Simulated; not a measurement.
# Optical response of a layer of CaH2S2 (model structure), part 3 of 3

A sheet has no bulk dielectric constant, so the results for CaH2S2 (model structure) are given per area. The cell was made here by substitution or stacking, whether or not such a phase is known.

DFT, PBE, plane-wave PAW, default files, scalar-relativistic, independent-particle optical response without local fields.

So far. Step 3 (Ground state and bands): There is a gap, 3.85 eV on the path, so no carriers' term is needed. The cell is left with forces up to 0.01 eV/Å after its relaxation.

### Step 5. Static response with local fields

A static field by perturbation theory: the induced potential is included, and the Born charges come with it.

This step: DFT, PBE, plane-wave PAW, default files, scalar-relativistic, static field response by perturbation theory with local fields.

Input file input.yaml:

```yaml
crystal:
  lattice:
    - [4.4121855135, 0.0, 0.0]
    - [-2.2060927567, 3.8210647409, 0.0]
    - [0.0, 0.0, 20.32]
  atoms:
    - { symbol: Ca, position: [0.6666666667, 0.3333333333, 0.5] }
    - { symbol: S, position: [0.0, 0.0, 0.5645356852] }
    - { symbol: S, position: [0.3333333333, 0.6666666667, 0.4354643148] }
    - { symbol: H, position: [0.0, 0.0, 0.6309532727] }
    - { symbol: H, position: [0.3333333333, 0.6666666667, 0.3690467273] }
  periodic: [true, true, false]
kpoints:
  mp_grid: { grid: [7, 7, 1] }
scf:
  occupations: { method: fixed }
hamiltonian:
  xc: pbe
  pseudopotentials: { kind: paw }
dielectric: {}
```

Run with:

```console
> dft run input.yaml --threads 4 --pin off --max-ram 8192MiB --backend cpu --events-out ev --progress --plain --runs-dir out
```

Numbers of over 12 decimals in the logs are rounded to 6 here.

Output:

```text
[...]
Warning: crystal.symmetry: narrowed to the stabiliser of the run's FFT grids — unitary ops 12 → 6. A dielectric: run reduces its k-points by its symmetry operations and, unless it solves one direction alone, fills in the field directions that it does not solve by them, which is exact only for operations that map its FFT grids onto themselves: under any other, a row that it fills in would bear another direction's share of the grids' error, or an atom's Born charges a like atom's. Excluded: 6 operations. The run can therefore solve more perturbations, solve them on more k-points, or both, and cost more. [rest of the remark cut]
[...]
Crystal: 5 atoms, lattice volume = 580.698 Å³
Basis set: ecut = 420 eV, 11449 PW (Γ), exchange–correlation on 60×60×480 points (8 copies of the dense FFT grid, shifted against one another)
Bands: 17, of which v1, the nominal top of the filled ones, is band 12 counted from 1 (11 counted from 0)
Symmetry: 12 space group operations
k-points: 16 of 49 (irreducible under 2 space group operations, time reversal used)
[...]
SCF iter   1: F=—  HF=-3657.256951 eV  |F-HF|=—  |Δ(HF+E_count)|=         —  Δρ=1.21e-3  dr2=2.25e-2  ethr=1.77e-3  ⟨swp⟩=8.3  Hψ=1613  notcnv=0  defer=47
[...]
SCF iter   8: F=-3657.255562 eV  HF=-3657.255562 eV  |F-HF|=7.23e-11  |Δ(HF+E_count)|=   1.02e-9  Δρ=1.36e-7  dr2=7.01e-11  ethr=1.00e-12  ⟨swp⟩=29.2  Hψ=2679  notcnv=0
SCF 1 converged in 8 iterations: F = -3657.255562 eV  dr2 = 7.01e-11
[...]
DFPT response loops at Γ: preconditioner auto → none (the input reference at scf.mixing.eps_inf says where Resta's filter doesn't serve); β = 0.50; Broyden in place of MSR1
SCF converged after 8 iterations
Free energy (F): -3657.255562 eV
[...]
Internal energy: -3657.255562 eV  (E = F + TS)
E sigma→0 (E₀):  -3657.255562 eV
Fermi energy:    -5.191285 eV
[...]
--- Band table (eV; the first three rows and the last of 16) ---
  k-point 0: bands = [... 8 lower, -6.2279, -6.2279, -5.1913, -5.1913, -1.3410 (-1.3410°), -0.7393 (-0.7393°), -0.7240 (-0.7241°), -0.4281, ... 1 higher]
  k-point 1: bands = [... 8 lower, -6.2305, -6.1979, -5.5623, -5.2926, -1.0849 (-1.0849°), -0.7707 (-0.7707°), -0.6030 (-0.6030°), -0.4549, ... 1 higher]
  k-point 2: bands = [... 8 lower, -6.4317, -6.1168, -6.0759, -5.5173, -1.0582 (-1.0582°), -0.5943 (-0.5943°), -0.2229 (-0.2229°), 0.0442, ... 1 higher]
  k-point 15: bands = [... 8 lower, -6.6568, -6.2309, -6.1503, -5.6550, -0.9464, -0.4246 (-0.4246°), 0.0747 (0.0747°), 0.3561, ... 1 higher]
  ° read free of the cell's end (the report's vacuum.weakly_bound_levels)
--- Dielectric response (ions clamped): 2 representative field directions + reference, on 16 of 49 k-points (Σ response iterations 17) ---
  ε∞ (high-frequency dielectric tensor):
        1.416657     0.000000    -0.000000
        0.000000     1.416657     0.000000
        0.000000     0.000000     1.125252
  α∞ (the layer's polarisability for a field applied outside it; Å, Gaussian; ε∞ is over the cell's 34.444 Å):
        1.142039     0.000000    -0.000000
        0.000000     1.142039     0.000000
        0.000000     0.000000     0.343312
  Born effective charges Z* (e; rows j = field, columns β = displacement):
    site 0:
         2.45823    0.00000    0.00000
         0.00000    2.45823    0.00000
         0.00000   -0.00000    0.53024
    site 1:
        -1.22290   -0.00000   -0.00000
        -0.00000   -1.22290   -0.00000
         0.00000   -0.00000   -0.26555
    site 2:
        -1.22290   -0.00000   -0.00000
        -0.00000   -1.22290   -0.00000
         0.00000   -0.00000   -0.26555
    site 3:
        -0.00622   -0.00000    0.00000
        -0.00000   -0.00622    0.00000
        -0.00000    0.00000    0.00044
    site 4:
        -0.00622   -0.00000    0.00000
        -0.00000   -0.00622    0.00000
        -0.00000    0.00000    0.00044
  Z* charge neutrality: 1.866e-5 e pre-enforcement
  k-mesh period / interband length: 30.9 Å / 1.49 Å = 20.72 at k = (0.0000, 0.0000, 0.0000), direct gap 3.850 eV — 14 or more, which is no proof of convergence; an axis of the mesh has one division: compare the results on two meshes, or along an axis of vacuum in a longer cell
```

Wall time 23 s (4 threads of Intel Xeon Platinum 8488C (Sapphire Rapids), shared host); peak memory 1.2 GiB; 81 s of CPU time.

This step gave:

```
static polarisability along x : 1.142 Å
```

Polarisability per area with local fields (Å):

```
1.14 0.00 0.00
0.00 1.14 0.00
0.00 0.00 0.34
```

Diagonal elements. Born, by row:

```
atom  Z*xx (e)  Z*yy (e)  Z*zz (e)
 Ca1     2.458     2.458      0.53
  S2    -1.223    -1.223    -0.266
  S3    -1.223    -1.223    -0.266
  H4    -0.006    -0.006         0
  H5    -0.006    -0.006         0
```

The principal values of the polarisability per area with local fields are 0.34, 1.14 and 1.14 Å.

### Step 6. Summary of results

```json
{
 "gap on the path": "3.85 eV",
 "least direct gap on the path": "3.85 eV",
 "static polarisability along x": "1.29 Å",
 "onset (0.5 % absorbance, or the direct gap if higher)": "3.85 eV",
 "strongest absorbance peak": "6.99 eV",
 "peak absorbance": "11.7 %",
 "static polarisability along x (static response with local fields)": "1.14 Å"
}
```

In words: At this level (PBE, independent particles) the CaH2S2 sheet has a static in-plane polarisability of 1.29 Å (1.14 Å with local fields) and absorbs 0.0 % of green light at normal incidence. The gap on the path is direct, 3.85 eV. In the base run the highest peak of the absorbance is 11.7 % of normally incident light, at 6.99 eV (E ∥ x, up to 12 eV). With local fields and the functional's kernel the static response is 1.14 against 1.29 for independent particles (-12 %). In the base spectrum excitons and phonon-assisted transitions are missing, and so are local fields; PBE gaps are as a rule too small, which pulls the onset down and the polarisability up. In the base run ε includes the program's bounded estimate of what the bands above those summed add. In the base run the cell is 20.3 Å high, and the in-plane polarisability is (ε − 1) times that height over 4π; a run in another cell uses its own height.

[Logs are printed without paths, hosts, clocks, repeated set-up lines and the standing remarks that a program may print on its own settings, such as how far it seeks lower states.]

[Hosts, paths, dates, database ids (printed as entryN), source tags and the programs' standing remarks are cut or masked in the printed files.]
